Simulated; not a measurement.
**Cost against accuracy in the optics of Mo**

How far do the settings move the optical read-outs of Mo?

Program: an electronic-structure code. Level of theory: DFT, PBE, plane-wave PAW, default files, scalar-relativistic, independent-particle optical response without local fields. Results are calculated unless marked as measured.

**1. Set-up**

The structure is cubic, space group Im-3m (No. 229). Conventional cell: a = 3.147 Å, b = 3.147 Å, c = 3.147 Å, α = 90.00°, β = 90.00°, γ = 90.00°. Mo has 8 Mo at 2.73 Å nearest.

**2. Spectrum**

The spectrum is a sum over vertical transitions between filled and empty bands at the fixed density, so many empty bands are needed.

input.yaml

```yaml
crystal:
  lattice:
    - [-1.573415, 1.573415, 1.573415]
    - [1.573415, -1.573415, 1.573415]
    - [1.573415, 1.573415, -1.573415]
  atoms:
    - { symbol: Mo, position: [0.0, 0.0, 0.0] }
kpoints:
  mp_grid: { grid: [13, 13, 13] }
scf:
  occupations: { method: fermi_dirac, width: 0.05 }
hamiltonian:
  xc: pbe
  pseudopotentials: { kind: paw }
output:
  optics:
    e_range: [0, 20]
    de: 0.05
    sigma: 0.1
    drude_damping: 0.05
    nscf_kmesh: { grid: [16, 16, 16] }
    bands: { spectra_wanted_up_to: 20 }
```

Launch:

```console
$ dft run input.yaml --threads 4 --pin off --max-ram 8192MiB --backend cpu --events-out ev --progress --plain --runs-dir out
```

Numbers of over 12 decimals in the logs are rounded to 6 here.

Output:

```text
[...]
Crystal: 1 atoms, lattice volume = 15.581 Å³
Basis set: ecut = 420 eV, 321 PW (Γ)
Bands: 11, of which v1, the nominal top of the filled ones, is band 7 counted from 1 (6 counted from 0)
[...]
Space group: Im-3m (ITA 229), of the structure as read, at distance tolerance 2.5e-5 Å
k-points: 84 of 2197
[...]
SCF 1 converged in 8 iterations: F = -4956.025073 eV  dr2 = 2.31e-13
[...]
SCF converged after 8 iterations
Free energy (F): -4956.025073 eV
[...]
Fermi energy:    21.319792 eV
[...]
(head of the table of spectra)
# intraband_term = drude
# n_periodic_directions = 3
# eps1_interband_at_0(xx yy zz xy xz yz) = 83.664580 83.664580 83.664580 0.000000 -0.000000 0.000000
# eps1_interband_at_0_completed(xx yy zz) = 83.699956 83.699956 83.699956
# k_sum = mesh_cells
# eps2_relative_error = 0.0017
# drude_weight_relative_error = 0.0060
# eps1_interband_at_0_relative_error = 0.0037
# f_sum_interband_n_eff(xx yy zz) = 10.597082 10.597082 10.597082
# f_sum_interband_n_eff_momentum_only(xx yy zz) = 8.171423 8.171423 8.171423
# fermi_ev = 21.204117
# fermi_mp_grid = 16 16 16
# fermi_mp_shift = 0 0 0
# occupation_method = fermi_dirac
# smearing_width_ev = 5e-2
# drude_damping_ev = 5e-2
# drude_plasma_energy_squared_ev2(xx yy zz xy xz yz) = 75.363287 75.363287 75.363287 0.000000 0.000000 0.000000
# drude_plasma_energy_ev(xx yy zz) = 8.681203 8.681203 8.681203
# f_sum_intraband_n_eff(xx yy zz) = 0.851599 0.851599 0.851599
# f_sum_n_eff(xx yy zz) = 11.448680 11.448680 11.448680 of n_electrons = 14.000000
```

The job ended after 6.9 s (4 threads of Arm Neoverse V1, shared host; peak memory 0.92 GiB; 25 s of CPU time).

Numbers from this step:

* main peak of the optical conductivity above 1 eV, first axis: 4.205 eV
* centre of weight of the strongest loss peak in the window: 10.62 eV
* Drude plasma energy, first axis: 8.681 eV
* bands summed: 20
* spectra valid up to: 32.93 eV
* program's estimate of the k-sum error in Im epsilon: 0.17 %
* electrons in the f-sum: 11.45

The Im ε, any direction has structure finer than the step of the table below, so its rows give means over 1 eV, whole bins alone (the curve runs from 0.3 to 20 eV). Peaks (eV: height): 2.3: 40.3, 4.2: 33.9.

The Im ε, any direction by photon energy; means over each step:

photon energy (eV), Im ε, any direction and a bar:
```
        1         26 #######################
        2         35 ##############################
        3         26 ######################
        4         28 ########################
        5         16 #############
        6          7 #####
        7          4 ###
        8          2 #
        9          1 
       10          1 
       11          1 
       12          3 ##
       13          3 ##
       14          2 #
       15          2 #
       16          3 ##
       17          3 ##
       18          3 ##
       19          1
```

**3. Functional LDA**

The cell stays as it is, so only the potential changes with the functional.

This step: DFT, LDA, plane-wave PAW, default files, scalar-relativistic, independent-particle optical response without local fields.

Edit input.yaml of step 2 so:

```diff
@@ -12,3 +12,3 @@
 hamiltonian:
-  xc: pbe
+  xc: lda
   pseudopotentials: { kind: paw }
```

Output:

```text
[...]
Crystal: 1 atoms, lattice volume = 15.581 Å³
Basis set: ecut = 420 eV, 321 PW (Γ)
Bands: 11, of which v1, the nominal top of the filled ones, is band 7 counted from 1 (6 counted from 0)
[...]
k-points: 84 of 2197
[...]
SCF 1 converged in 8 iterations: F = -4842.850596 eV  dr2 = 6.77e-13
[...]
SCF converged after 8 iterations
Free energy (F): -4842.850596 eV
[...]
Fermi energy:    21.027985 eV
[...]
(head of the table of spectra)
# intraband_term = drude
# n_periodic_directions = 3
[...]
# eps1_interband_at_0_completed(xx yy zz) = 85.233365 85.233365 85.233365
# k_sum = mesh_cells
# eps2_relative_error = 0.0017
# drude_weight_relative_error = 0.0066
# eps1_interband_at_0_relative_error = 0.0037
# f_sum_interband_n_eff(xx yy zz) = 10.597054 10.597054 10.597054
# f_sum_interband_n_eff_momentum_only(xx yy zz) = 8.189487 8.189487 8.189487
# fermi_ev = 20.915776
# fermi_mp_grid = 16 16 16
# fermi_mp_shift = 0 0 0
# occupation_method = fermi_dirac
# smearing_width_ev = 5e-2
# drude_damping_ev = 5e-2
[...]
# drude_plasma_energy_ev(xx yy zz) = 8.730325 8.730325 8.730325
# f_sum_intraband_n_eff(xx yy zz) = 0.861264 0.861264 0.861264
# f_sum_n_eff(xx yy zz) = 11.458317 11.458317 11.458317 of n_electrons = 14.000000
```

It took 7 s on 4 threads; peak memory 0.93 GiB; 25 s of CPU time.

Numbers from this step:

- main peak of the optical conductivity above 1 eV, first axis: 4.176 eV
- centre of weight of the strongest loss peak in the window: 10.56 eV
- Drude plasma energy, first axis: 8.730 eV
- spectra valid up to: 32.90 eV
- electrons in the f-sum: 11.46

The Im ε has structure finer than the step of the table below, so its rows give means over 1 eV, whole bins alone (the curve runs from 0.3 to 20 eV). Peaks (eV: height): base run 2.3: 40.3, 4.2: 33.9; functional LDA 2.2: 41.6, 4.2: 33.8.

The runs together. Table of Im ε by photon energy; means over each step:

```csv
photon energy (eV),base run,functional LDA
1,26.4,26.7
2,34.8,35.4
3,26.1,26.2
4,28.0,28.0
5,15.8,15.6
6,6.66,6.54
7,3.87,3.93
8,2.16,2.12
9,1.02,1.02
10,0.731,0.731
11,1.23,1.48
12,3.10,3.08
13,2.68,2.62
14,2.18,2.11
15,2.01,1.93
16,3.19,3.07
17,3.33,3.32
18,2.52,2.55
19,0.925,0.967
```

The conductivity's main peak above 1 eV goes from 4.20 to 4.18 eV, the Drude plasma energy along the first axis goes from 8.68 to 8.73 eV and the centre of weight of the strongest loss peak stays at 10.6 eV, at about the same cost.

**4. Functional r2SCAN**

r2SCAN is a meta-GGA; through the kinetic-energy density it tends to open gaps somewhat over a GGA.

This step: DFT, r2SCAN, plane-wave PAW, default files, scalar-relativistic, independent-particle optical response without local fields.

Edit input.yaml of step 3 so:

```diff
@@ -12,3 +12,3 @@
 hamiltonian:
-  xc: lda
+  xc: r2scan
   pseudopotentials: { kind: paw }
```

Output:

```text
[...]
Crystal: 1 atoms, lattice volume = 15.581 Å³
Basis set: ecut = 500 eV, 381 PW (Γ), exchange–correlation on 80×80×80 points (64 copies of the dense FFT grid, shifted against one another)
Bands: 11, of which v1, the nominal top of the filled ones, is band 7 counted from 1 (6 counted from 0)
[...]
k-points: 84 of 2197
[...]
SCF 1 converged in 7 iterations: F = -4967.599734 eV  dr2 = 1.08e-13
[...]
SCF converged after 7 iterations
Free energy (F): -4967.599734 eV
[...]
Fermi energy:    21.284040 eV
[...]
(head of the table of spectra)
# intraband_term = drude
# n_periodic_directions = 3
[...]
# eps1_interband_at_0_completed(xx yy zz) = 76.895283 76.895283 76.895283
# k_sum = mesh_cells
# eps2_relative_error = 0.0017
# drude_weight_relative_error = 0.0083
# eps1_interband_at_0_relative_error = 0.0037
# f_sum_interband_n_eff(xx yy zz) = 11.096385 11.096385 11.096385
# f_sum_interband_n_eff_momentum_only(xx yy zz) = 7.848650 7.848650 7.848650
# fermi_ev = 21.154553
# fermi_mp_grid = 16 16 16
# fermi_mp_shift = 0 0 0
# occupation_method = fermi_dirac
# smearing_width_ev = 5e-2
# drude_damping_ev = 5e-2
[...]
# drude_plasma_energy_ev(xx yy zz) = 8.728238 8.728238 8.728238
# f_sum_intraband_n_eff(xx yy zz) = 0.860852 0.860852 0.860852
# f_sum_n_eff(xx yy zz) = 11.957237 11.957237 11.957237 of n_electrons = 14.000000
```

Elapsed: 9.3 s, on 4 threads; peak memory 0.96 GiB.

Read-outs, printed or worked out from the files:

| Quantity | Value |
| --- | --- |
| main peak of the optical conductivity above 1 eV, first axis | 4.544 eV |
| centre of weight of the strongest loss peak in the window | 11.19 eV |
| Drude plasma energy, first axis | 8.728 eV |
| spectra valid up to | 34.43 eV |
| electrons in the f-sum | 11.96 |

The Im ε has structure finer than the step of the table below, so its rows give means over 0.5 eV, whole bins alone (the curve runs from 0.3 to 20 eV). Peaks (eV: height): base run 2.30: 40.3, 4.20: 33.9; functional r2SCAN 2.45: 34.4, 4.55: 32.3.

The runs together. Im ε against photon energy; means over each step:

```csv
photon energy (eV),base run,functional r2SCAN
1.0,25.0,23.4
1.5,27.5,23.6
2.0,35.7,31.5
2.5,33.3,31.2
3.0,25.0,24.8
3.5,25.0,22.7
4.0,29.3,24.0
4.5,25.3,29.1
5.0,14.9,20.1
5.5,10.2,11.7
6.0,6.44,8.84
6.5,4.05,5.55
7.0,3.29,3.41
7.5,4.19,2.84
8.0,2.03,4.09
8.5,1.35,1.98
9.0,1.00,1.31
9.5,0.824,0.982
10.0,0.727,0.815
10.5,0.669,0.720
11.0,1.04,0.654
11.5,2.58,0.720
12.0,3.22,1.84
12.5,2.88,3.04
13.0,2.70,3.08
13.5,2.45,2.74
14.0,2.16,2.58
14.5,2.00,2.27
15.0,1.95,2.07
15.5,2.33,1.99
16.0,3.14,2.08
16.5,3.89,2.70
17.0,3.21,3.85
17.5,2.97,3.49
18.0,2.63,3.06
18.5,1.59,2.71
19.0,0.845,2.39
19.5,0.808,1.05
```

The conductivity's main peak above 1 eV goes from 4.20 to 4.54 eV, the Drude plasma energy along the first axis goes from 8.68 to 8.73 eV and the centre of weight of the strongest loss peak goes from 10.6 to 11.2 eV, at 1.3 times the base run's time.

**5. Spin-orbit coupling**

Spin-orbit coupling splits p, d and f bands, most on heavy atoms, and doubles the states to solve for.

This step: DFT, PBE, plane-wave PAW, default files, with spin-orbit coupling, independent-particle optical response without local fields.

Edit input.yaml of step 4 so:

```diff
@@ -12,4 +12,7 @@
 hamiltonian:
-  xc: r2scan
-  pseudopotentials: { kind: paw }
+  xc: pbe
+  pseudopotentials: { kind: paw_fr }
+magnetization:
+  noncollinear: true
+  spin_orbit: true
 output:
```

Output:

```text
[...]
Crystal: 1 atoms, lattice volume = 15.581 Å³
Basis set: ecut = 420 eV, 321 PW (Γ)
Bands: 22, of which v1, the nominal top of the filled ones, is band 14 counted from 1 (13 counted from 0)
[...]
k-points: 84 of 2197
[...]
SCF 1 converged in 8 iterations: F = -4957.196244 eV  dr2 = 9.80e-12
[...]
SCF converged after 8 iterations
Magnetization: |M| = 0.0000 μB,  M = (+0.0000, +0.0000, +0.0000) μB
[...]
Free energy (F): -4957.196244 eV
[...]
Fermi energy:    21.323004 eV
[...]
(head of the table of spectra)
# intraband_term = drude
# n_periodic_directions = 3
[...]
# eps1_interband_at_0_completed(xx yy zz) = 104.058610 104.058610 104.058610
# k_sum = mesh_cells
# eps2_relative_error = 0.0016
# drude_weight_relative_error = 0.0059
# eps1_interband_at_0_relative_error = 0.0037
# f_sum_interband_n_eff(xx yy zz) = 10.618819 10.618819 10.618819
# f_sum_interband_n_eff_momentum_only(xx yy zz) = 8.193993 8.193993 8.193993
# fermi_ev = 21.207355
# fermi_mp_grid = 16 16 16
# fermi_mp_shift = 0 0 0
# occupation_method = fermi_dirac
# smearing_width_ev = 5e-2
# drude_damping_ev = 5e-2
[...]
# drude_plasma_energy_ev(xx yy zz) = 8.581007 8.581007 8.581007
# f_sum_intraband_n_eff(xx yy zz) = 0.832055 0.832055 0.832055
# f_sum_n_eff(xx yy zz) = 11.450873 11.450873 11.450873 of n_electrons = 14.000000
```

Run time: 42 s. Hardware: 4 threads; peak memory 1.4 GiB; 2.7 min of CPU time.

This step gave:

```
main peak of the optical conductivity above 1 eV, first axis : 4.216 eV
centre of weight of the strongest loss peak in the window    : 10.63 eV
Drude plasma energy, first axis                              : 8.581 eV
bands summed                                                 : 40
spectra valid up to                                          : 32.95 eV
program's estimate of the k-sum error in Im epsilon          : 0.16 %
electrons in the f-sum                                       : 11.45
```

The Im ε has structure finer than the step of the table below, so its rows give means over 0.5 eV, whole bins alone (the curve runs from 0.3 to 20 eV). Peaks (eV: height): base run 2.30: 40.3, 4.20: 33.9; spin-orbit coupling 2.30: 40.2, 4.20: 33.7.

The runs together. Im ε against photon energy; means over each step:

```csv
photon energy (eV),base run,spin-orbit coupling
1.0,25.0,25.3
1.5,27.5,27.4
2.0,35.7,35.7
2.5,33.3,33.4
3.0,25.0,25.0
3.5,25.0,24.9
4.0,29.3,29.1
4.5,25.3,25.5
5.0,14.9,14.9
5.5,10.2,10.3
6.0,6.44,6.49
6.5,4.05,4.09
7.0,3.29,3.22
7.5,4.19,4.25
8.0,2.03,2.05
8.5,1.35,1.36
9.0,1.00,1.01
9.5,0.824,0.827
10.0,0.727,0.728
10.5,0.669,0.670
11.0,1.04,1.02
11.5,2.58,2.57
12.0,3.22,3.23
12.5,2.88,2.89
13.0,2.70,2.71
13.5,2.45,2.45
14.0,2.16,2.17
14.5,2.00,1.98
15.0,1.95,1.96
15.5,2.33,2.33
16.0,3.14,3.16
16.5,3.89,3.87
17.0,3.21,3.20
17.5,2.97,2.96
18.0,2.63,2.62
18.5,1.59,1.60
19.0,0.845,0.850
19.5,0.808,0.813
```

The conductivity's main peak above 1 eV goes from 4.20 to 4.22 eV, the Drude plasma energy along the first axis goes from 8.68 to 8.58 eV and the centre of weight of the strongest loss peak stays at 10.6 eV, at 6.0 times the base run's time.

**6. Cost and result**

Times are for 4 threads of Arm Neoverse V1, shared host. The runs compared:

```csv
no.,run,"main peak of the optical conductivity above 1 eV, first axis (eV)",centre of weight of the strongest loss peak in the window (eV),"Drude plasma energy, first axis (eV)",time,memory (GiB)
1,spectrum,4.205,10.62,8.681,6.9 s,0.92
2,functional LDA,4.176,10.56,8.730,7 s,0.93
3,functional r2SCAN,4.544,11.19,8.728,9.3 s,0.96
4,spin-orbit coupling,4.216,10.63,8.581,42 s,1.4
```

**7. What came out**

| Item | Value |
| --- | --- |
| main peak of the optical conductivity above 1 eV, first axis | 4.20 eV |
| Drude plasma energy, first axis | 8.68 eV |
| centre of weight of the strongest loss peak in the window, first axis | 10.6 eV |

What this shows: The Drude plasma energy along the first axis moves most in “spin-orbit coupling” (-1 %). It changes by under 1 % in “functional LDA” and “functional r2SCAN”. Along x the bare Drude plasma energy is 8.7 eV; Re ε first rises through zero at 1.45 eV, far lower, because interband transitions screen the carriers. Im ε is 25 there, so the loss peak at that energy is weak. In the base run ε includes the program's bounded estimate of what the bands above those summed add. The carriers' damping of 0.05 eV is typed, not computed; at 0.8 eV the carriers give 26 % of Im ε along the first axis; the rest comes from the sum over bands, which at low energy also holds close bands and the noise of the mesh. The Fermi-Dirac width of 0.05 eV acts as an electron temperature of 580 K in the carriers' term.

[Logs are printed without paths, hosts, clocks, repeated set-up lines and the standing remarks that a program may print on its own settings, such as how far it seeks lower states.]

[Hosts, paths, dates, database ids (printed as entryN), source tags and the programs' standing remarks are cut or masked in the printed files.]
